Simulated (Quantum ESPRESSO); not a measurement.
# Grüneisen parameters and expansion of LiH (Fm-3m), part 2 of 8

Which modes of LiH drive its thermal expansion?

Measurements to reproduce:
- heat capacity C_P per formula unit 28.1 J/mol/K and bulk modulus 33.7 GPa near room temperature (given in “High-Throughput Prediction of Finite-Temperature Properties using the Quasi-Harmonic Approximation”, 2016, arXiv:1603.06924)

Quantum ESPRESSO 7.5; DFT LDA, scalar-relativistic, plane waves, PseudoDojo norm-conserving pseudopotentials.

So far. Step 2 (Probe on a coarse mesh): The start is under -4.1 GPa at this level and looks like an insulator or semiconductor on this mesh.

The database entry behind the starting cell differs from later determinations by our own check (the deuteride, about 0.2 % short), so it need not match the best structure at ambient conditions.

## Step 3: Finding the static equilibrium

The vibrations must be taken about the equilibrium of this functional, not about the starting cell, so the structure is relaxed.

File relax.in:

```
 &control
    calculation='vc-relax',
    prefix='x',
    outdir='./tmp',
    pseudo_dir='./pseudo',
    tprnfor=.true.,
    tstress=.true.,
    forc_conv_thr=2.0d-05,
    etot_conv_thr=1.0d-07,
    nstep=40,
 /
 &system
    ibrav=0,
    nat=2,
    ntyp=2,
    ecutwfc=74.0,
    occupations='fixed',
    nbnd=4,
 /
 &electrons
    conv_thr=1.0d-11,
    mixing_beta=0.7,
    electron_maxstep=100,
 /
 &ions
 /
 &cell
    press_conv_thr=0.1,
 /
ATOMIC_SPECIES
 Li      6.9400  Li.upf
 H       1.0080  H.upf
CELL_PARAMETERS angstrom
     0.000000000    2.036750000    2.036750000
     2.036750000    0.000000000    2.036750000
     2.036750000    2.036750000    0.000000000
ATOMIC_POSITIONS crystal
 Li     0.000000000   0.000000000   0.000000000
 H      0.500000000   0.500000000   0.500000000
K_POINTS automatic
 10 10 10 0 0 0
```

Run with:

```console
OMP_NUM_THREADS=1 mpirun -n 8 pw.x -nk 8 -in relax.in > relax.out
```

Output:

```text
[banner, memory and clock lines left out]
Program PWSCF v.7.5

     Message from routine setup:
     using ibrav=0 with symmetry is DISCOURAGED, use correct ibrav instead

     G-vector sticks info

     bravais-lattice index     =            0
     lattice parameter (alat)  =       5.4432  a.u.
     unit-cell volume          =     114.0354 (a.u.)^3
     number of atoms/cell      =            2
     number of atomic types    =            2
     number of electrons       =         4.00
     number of Kohn-Sham states=            4
     kinetic-energy cutoff     =      74.0000  Ry
     charge density cutoff     =     296.0000  Ry
     scf convergence threshold =      1.0E-11
     mixing beta               =       0.7000
     number of iterations used =            8  plain     mixing
     energy convergence thresh.=      1.0E-07
     force convergence thresh. =      2.0E-05
     press convergence thresh. =      1.0E-01
     Exchange-correlation= SLA  PW   NOGX NOGC
                           (   1   4   0   0   0   0   0)
     nstep                     =           40

     celldm(1)=   5.443166  celldm(2)=   0.000000  celldm(3)=   0.000000
     celldm(4)=   0.000000  celldm(5)=   0.000000  celldm(6)=   0.000000

     crystal axes: (cart. coord. in units of alat)
               a(1) = (   0.000000   0.707107   0.707107 )
               a(2) = (   0.707107   0.000000   0.707107 )
               a(3) = (   0.707107   0.707107   0.000000 )

     reciprocal axes: (cart. coord. in units 2 pi/alat)
               b(1) = ( -0.707107  0.707107  0.707107 )
               b(2) = (  0.707107 -0.707107  0.707107 )
               b(3) = (  0.707107  0.707107 -0.707107 )

     PseudoPot. # 1 for Li read from file:
     ./pseudo/Li.upf
     Pseudo is Norm-conserving, Zval =  3.0
     Using radial grid of 1944 points,  4 beta functions with:
                l(1) =   0
                l(2) =   0
                l(3) =   1
                l(4) =   1

     PseudoPot. # 2 for H  read from file:
     ./pseudo/H.upf
     Pseudo is Norm-conserving, Zval =  1.0
     Using radial grid of 1180 points,  3 beta functions with:
                l(1) =   0
                l(2) =   0
                l(3) =   1

     atomic species   valence    mass     pseudopotential
     Li                3.00     6.94000     Li( 1.00)
     H                 1.00     1.00800     H ( 1.00)

     48 Sym. Ops., with inversion, found

   Cartesian axes

     site n.     atom                  positions (alat units)
         1        Li     tau(   1) = (   0.0000000   0.0000000   0.0000000  )
         2        H      tau(   2) = (   0.7071068   0.7071068   0.7071068  )

     number of k points=    47
                       cart. coord. in units 2pi/alat
        k(    1) = (   0.0000000   0.0000000   0.0000000), wk =   0.0020000
        k(    2) = (   0.0707107   0.0707107  -0.0707107), wk =   0.0160000
        k(    3) = (   0.1414214   0.1414214  -0.1414214), wk =   0.0160000
        k(    4) = (   0.2121320   0.2121320  -0.2121320), wk =   0.0160000
        k(    5) = (   0.2828427   0.2828427  -0.2828427), wk =   0.0160000
        k(    6) = (  -0.3535534  -0.3535534   0.3535534), wk =   0.0080000
        k(    7) = (   0.1414214  -0.0000000   0.0000000), wk =   0.0120000
        k(    8) = (   0.2121320   0.0707107  -0.0707107), wk =   0.0480000
        k(    9) = (   0.2828427   0.1414214  -0.1414214), wk =   0.0480000
        k(   10) = (   0.3535534   0.2121320  -0.2121320), wk =   0.0480000
        k(   11) = (  -0.2828427  -0.4242641   0.4242641), wk =   0.0480000
        k(   12) = (  -0.2121320  -0.3535534   0.3535534), wk =   0.0480000
        k(   13) = (  -0.1414214  -0.2828427   0.2828427), wk =   0.0480000
        k(   14) = (  -0.0707107  -0.2121320   0.2121320), wk =   0.0480000
        k(   15) = (   0.0000000  -0.1414214   0.1414214), wk =   0.0240000
        k(   16) = (   0.2828427  -0.0000000   0.0000000), wk =   0.0120000
[...]
Dense  grid:     9841 G-vectors     FFT dimensions: (  30,  30,  30)

     Initial potential from superposition of free atoms

     starting charge       3.9953, renormalised to       4.0000
     Starting wfcs are    3 randomized atomic wfcs +    1 random wfcs

     per-process dynamical memory:    10.4 Mb

     Self-consistent Calculation

     iteration #  1     ecut=    74.00 Ry     beta= 0.70
     Davidson diagonalization with overlap
     ethr =  1.00E-02,  avg # of iterations =  5.0

     total energy              =     -15.44264529 Ry
     estimated scf accuracy    <       0.04893095 Ry

     iteration #  2     ecut=    74.00 Ry     beta= 0.70
     Davidson diagonalization with overlap
     ethr =  1.22E-03,  avg # of iterations =  1.6

     total energy              =     -15.44802178 Ry
     estimated scf accuracy    <       0.00009369 Ry

     iteration #  3     ecut=    74.00 Ry     beta= 0.70
     Davidson diagonalization with overlap
     ethr =  2.34E-06,  avg # of iterations =  4.2

     total energy              =     -15.44806639 Ry
     estimated scf accuracy    <       0.00000931 Ry

     iteration #  4     ecut=    74.00 Ry     beta= 0.70
     Davidson diagonalization with overlap
     ethr =  2.33E-07,  avg # of iterations =  1.0

     total energy              =     -15.44806682 Ry
     estimated scf accuracy    <       0.00000014 Ry

     iteration #  5     ecut=    74.00 Ry     beta= 0.70
     Davidson diagonalization with overlap
     ethr =  3.53E-09,  avg # of iterations =  1.6

     total energy              =     -15.44806684 Ry
     estimated scf accuracy    <          7.3E-10 Ry

     iteration #  6     ecut=    74.00 Ry     beta= 0.70
     Davidson diagonalization with overlap
     ethr =  1.82E-11,  avg # of iterations =  1.8

     End of self-consistent calculation

          k = 0.0000 0.0000 0.0000 (  1243 PWs)   bands (ev):

   -43.0984  -4.9943  15.8909  17.3136

          k = 0.0707 0.0707-0.0707 (  1242 PWs)   bands (ev):

   -43.0943  -4.8222  14.3694  16.5133

          k = 0.1414 0.1414-0.1414 (  1239 PWs)   bands (ev):

   -43.0834  -4.3179  11.1783  15.3676

          k = 0.2121 0.2121-0.2121 (  1233 PWs)   bands (ev):

   -43.0699  -3.5381   8.1205  14.3747

          k = 0.2828 0.2828-0.2828 (  1221 PWs)   bands (ev):

   -43.0590  -2.6747   5.8225  13.7199

          k =-0.3536-0.3536 0.3536 (  1224 PWs)   bands (ev):

   -43.0548  -2.2378   4.8993  13.4931

          k = 0.1414-0.0000 0.0000 (  1239 PWs)   bands (ev):

   -43.0929  -4.7623  14.6364  15.7785

          k = 0.2121 0.0707-0.0707 (  1241 PWs)   bands (ev):

   -43.0843  -4.3600  12.2569  14.6261

[...]
a(3) = (   0.678603   0.678603  -0.000000 )

     reciprocal axes: (cart. coord. in units 2 pi/alat)
               b(1) = ( -0.736808  0.736808  0.736808 )
               b(2) = (  0.736808 -0.736808  0.736808 )
               b(3) = (  0.736808  0.736808 -0.736808 )

     PseudoPot. # 1 for Li read from file:
     ./pseudo/Li.upf
     Pseudo is Norm-conserving, Zval =  3.0
     Using radial grid of 1944 points,  4 beta functions with:
                l(1) =   0
                l(2) =   0
                l(3) =   1
                l(4) =   1

     PseudoPot. # 2 for H  read from file:
     ./pseudo/H.upf
     Pseudo is Norm-conserving, Zval =  1.0
     Using radial grid of 1180 points,  3 beta functions with:
                l(1) =   0
                l(2) =   0
                l(3) =   1

     atomic species   valence    mass     pseudopotential
     Li                3.00     6.94000     Li( 1.00)
     H                 1.00     1.00800     H ( 1.00)

     48 Sym. Ops., with inversion, found

   Cartesian axes

     site n.     atom                  positions (alat units)
         1        Li     tau(   1) = (   0.0000000   0.0000000  -0.0000000  )
         2        H      tau(   2) = (   0.6786031   0.6786031   0.6786031  )

     number of k points=    47
                       cart. coord. in units 2pi/alat
[...]
k(   40) = (   0.0000000  -0.2947231   0.4420847), wk =   0.0480000
        k(   41) = (  -0.1473616  -0.5894462   0.7368078), wk =   0.0480000
        k(   42) = (  -0.0736808  -0.5157654   0.6631270), wk =   0.0960000
        k(   43) = (   0.0000000  -0.4420847   0.5894462), wk =   0.0480000
        k(   44) = (  -0.7368078   0.1473616  -0.0000000), wk =   0.0240000
        k(   45) = (  -0.1473616  -0.4420847   0.7368078), wk =   0.0480000
        k(   46) = (  -0.0736808  -0.3684039   0.6631270), wk =   0.0480000
        k(   47) = (  -0.7368078   0.2947231   0.0000000), wk =   0.0240000

     Dense  grid:     8657 G-vectors     FFT dimensions: (  30,  30,  30)

     Initial potential from superposition of free atoms

     starting charge       3.9953, renormalised to       4.0000
     Starting wfcs are    3 randomized atomic wfcs +    1 random wfcs

     per-process dynamical memory:    10.3 Mb

     Self-consistent Calculation

     iteration #  1     ecut=    74.00 Ry     beta= 0.70
     Davidson diagonalization with overlap
     ethr =  1.00E-06,  avg # of iterations = 11.0

     total energy              =     -15.44506136 Ry
     estimated scf accuracy    <       0.04993033 Ry

     iteration #  2     ecut=    74.00 Ry     beta= 0.70
     Davidson diagonalization with overlap
     ethr =  1.25E-03,  avg # of iterations =  1.3

     total energy              =     -15.45001633 Ry
     estimated scf accuracy    <       0.00013797 Ry

     iteration #  3     ecut=    74.00 Ry     beta= 0.70
     Davidson diagonalization with overlap
     ethr =  3.45E-06,  avg # of iterations =  2.7

     total energy              =     -15.45006956 Ry
     estimated scf accuracy    <       0.00000878 Ry

     iteration #  4     ecut=    74.00 Ry     beta= 0.70
     Davidson diagonalization with overlap
     ethr =  2.20E-07,  avg # of iterations =  1.0

     total energy              =     -15.45006999 Ry
     estimated scf accuracy    <       0.00000012 Ry

     iteration #  5     ecut=    74.00 Ry     beta= 0.70
     Davidson diagonalization with overlap
     ethr =  3.00E-09,  avg # of iterations =  1.6

     total energy              =     -15.45007001 Ry
     estimated scf accuracy    <          8.6E-10 Ry

     iteration #  6     ecut=    74.00 Ry     beta= 0.70
     Davidson diagonalization with overlap
     ethr =  2.15E-11,  avg # of iterations =  1.5

     total energy              =     -15.45007001 Ry
     estimated scf accuracy    <          2.3E-11 Ry

     iteration #  7     ecut=    74.00 Ry     beta= 0.70
     Davidson diagonalization with overlap
     ethr =  5.77E-13,  avg # of iterations =  1.7

     total energy              =     -15.45007001 Ry
     estimated scf accuracy    <          3.6E-13 Ry

     iteration #  8     ecut=    74.00 Ry     beta= 0.70
     Davidson diagonalization with overlap
     ethr =  1.00E-13,  avg # of iterations =  1.0

     End of self-consistent calculation

          k = 0.0000 0.0000 0.0000 (  1067 PWs)   bands (ev):

[...]
k = 0.1474 0.0000 0.0000 (  1074 PWs)   bands (ev):

[...]
k = 0.3684 0.2210-0.2210 (  1085 PWs)   bands (ev):

[...]
k = 0.0000-0.1474 0.1474 (  1073 PWs)   bands (ev):

[...]
k = 0.2947 0.0000 0.0000 (  1070 PWs)   bands (ev):

[...]
k = 0.3684 0.0737-0.0737 (  1079 PWs)   bands (ev):

[...]
k = 0.4421 0.1474-0.1474 (  1078 PWs)   bands (ev):

[...]
k = 0.0000-0.2947 0.2947 (  1079 PWs)   bands (ev):

[...]
k = 0.4421 0.0000-0.0000 (  1086 PWs)   bands (ev):

[...]
k = 0.5158 0.0737-0.0737 (  1071 PWs)   bands (ev):

[...]
k = 0.5894 0.0000 0.0000 (  1082 PWs)   bands (ev):

[...]
k = 0.0000-0.5894 0.5894 (  1103 PWs)   bands (ev):

[...]
k = 0.2947 0.1474-0.0000 (  1074 PWs)   bands (ev):

[...]
k = 0.3684 0.2210-0.0737 (  1078 PWs)   bands (ev):

[...]
k =-0.2210-0.3684 0.5158 (  1090 PWs)   bands (ev):

[...]
k = 0.4421 0.1474-0.0000 (  1072 PWs)   bands (ev):

[...]
k =-0.2210-0.5158 0.6631 (  1080 PWs)   bands (ev):

[...]
k =-0.1474-0.4421 0.5894 (  1085 PWs)   bands (ev):

[...]
k =-0.0737-0.3684 0.5158 (  1084 PWs)   bands (ev):

[...]
k = 0.0000-0.2947 0.4421 (  1079 PWs)   bands (ev):

   -42.2837  -1.8033   8.5694   9.0637

          k =-0.1474-0.5894 0.7368 (  1080 PWs)   bands (ev):

   -42.2718  -0.5506   6.0757   9.9962

          k =-0.0737-0.5158 0.6631 (  1086 PWs)   bands (ev):

   -42.2661   0.3393   5.0488   8.4368

          k = 0.0000-0.4421 0.5894 (  1088 PWs)   bands (ev):

   -42.2667   0.1685   5.5123   7.7031

          k =-0.7368 0.1474-0.0000 (  1084 PWs)   bands (ev):

   -42.2642   0.9325   3.9712   9.6136

          k =-0.1474-0.4421 0.7368 (  1090 PWs)   bands (ev):

   -42.2693  -0.2797   6.6055   7.4191

          k =-0.0737-0.3684 0.6631 (  1088 PWs)   bands (ev):

   -42.2659   0.2954   5.9797   6.7962

          k =-0.7368 0.2947 0.0000 (  1088 PWs)   bands (ev):

   -42.2639   0.7667   5.1265   7.0342

     highest occupied, lowest unoccupied level (ev):     1.0407    3.5849

!    total energy              =     -15.45007001 Ry
     estimated scf accuracy    <          3.1E-14 Ry

     The total energy is the sum of the following terms:
     one-electron contribution =      -7.56550202 Ry
     hartree contribution      =       3.12757888 Ry
     xc contribution           =      -3.92083991 Ry
     ewald contribution        =      -7.09130696 Ry

     convergence has been achieved in   8 iterations

     Forces acting on atoms (cartesian axes, Ry/au):

     atom    1 type  1   force =    -0.00000000   -0.00000000    0.00000000
     atom    2 type  2   force =     0.00000000    0.00000000   -0.00000000

     Total force =     0.000000     Total SCF correction =     0.000000

     Computing stress (Cartesian axis) and pressure

          total   stress  (Ry/bohr**3)                   (kbar)     P=       -0.41
  -0.00000280   0.00000000   0.00000000           -0.41        0.00        0.00
   0.00000000  -0.00000280   0.00000000            0.00       -0.41        0.00
  -0.00000000   0.00000000  -0.00000280           -0.00        0.00       -0.41

     XML data file, charge density, pseudopotentials, collected wavefunctions
```

Run time: 2.9 s. Hardware: 8 MPI ranks of Arm Neoverse V2, shared host; 22 s of CPU time.

Step by step:

```tsv
step	energy less that of the first step (eV)	largest force (eV/Å)	volume (Å³)
1	0.0000	0.0000	16.90
2	-0.0084	0.0000	16.55
3	-0.0183	0.0000	16.03
4	-0.0265	0.0000	15.27
5	-0.0274	0.0000	14.91
6	-0.0274	0.0000	14.94
7	-0.0274	0.0000	14.94
8	-0.0273	0.0000	14.94
```

```tsv
conventional cell, symmetrised	before	after	change
a (Å)	4.074	3.909	-4.0 %
b (Å)	4.074	3.909	-4.0 %
c (Å)	4.074	3.909	-4.0 %
volume (Å³/atom)	8.45	7.47	-11.6 %
```

Final coordinates:

```
Li H
1.0
     0.00000    1.95465    1.95465
     1.95465    0.00000    1.95465
     1.95465    1.95465    0.00000
Li H
1 1
Direct
  0.00000 0.00000 0.00000
  0.50000 0.50000 0.50000
```

This step gave:

- volume per atom: 7.468 Å³
- pressure: -0.04100 GPa
- gap on the k-mesh: 2.544 eV

After the last step pw.x solved the final cell once more on a basis chosen for it, which moves the energy without moving the atoms.

[end of part 2 of 8]

[Logs are printed without paths, hosts, clocks, repeated set-up lines and the standing remarks that a program may print on its own settings, such as how far it seeks lower states.]

[Hosts, paths, dates, database ids (printed as entryN), source tags and the programs' standing remarks are cut or masked in the printed files.]

[A step with changed settings may run another functional than the one named; its input shows which.]

[Of the runs on displaced cells, only some may be shown.]
